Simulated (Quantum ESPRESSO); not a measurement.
# Calculated records

```xyz
5
Lattice="3.961 0.000 0.000 0.000 3.961 0.000 0.000 0.000 3.961" Properties=species:S:1:pos:R:3 pbc="T T T" subject="Mn3AlC: energy against a fixed spin moment" method="PBEsol; plane waves with GBRV 1.5 PBEsol potentials, no spin-orbit coupling (and 1 further level or step)" program="Quantum ESPRESSO 7.5" settings_of_one_run="GBRV 1.5 PBEsol, cutoff 544.23 eV, 8×8×8 k-mesh, 41 bands, fermi-dirac occupations, smearing width 0.05 eV, collinear spin, SCF threshold 1.00e-8, starting moments 3.5 3.5 3.5 0 0 μB" cost="13 runs, 10 min in all on 2 MPI ranks of Arm Neoverse V1, shared host (the runs of this entry)" notes="The run is spin-polarised, with a total moment of 6.10 μB a cell (absolute 6.99). All runs start parallel; opposed orders may lie lower." moment_of_the_free_run="6.10 μB a cell" energy_at_zero_total_moment="741 meV a cell over the lowest" delta_e_delta_m2_from_the_lowest_point_to_6p58_and_to_5p76_mu_b="89 and 92 meV/μB²"
Mn    0.000    1.980    1.980
Mn    1.980    1.980    0.000
Mn    1.980    0.000    1.980
Al    0.000    0.000    0.000
C     1.980    1.980    1.980
```

[Logs and program files are shortened in this print: banners, set-up blocks, solver, clock and traceback lines can be left out without a mark of their own.]

[Logs are printed without paths, hosts, clocks, repeated set-up lines and the standing remarks that a program may print on its own settings, such as how far it seeks lower states.]

[Hosts, paths, dates, database ids (printed as entryN), source tags and the programs' standing remarks are cut or masked in the printed files.]

[Where a cell is said to come from a database of computed structures, the database is the Materials Project.]
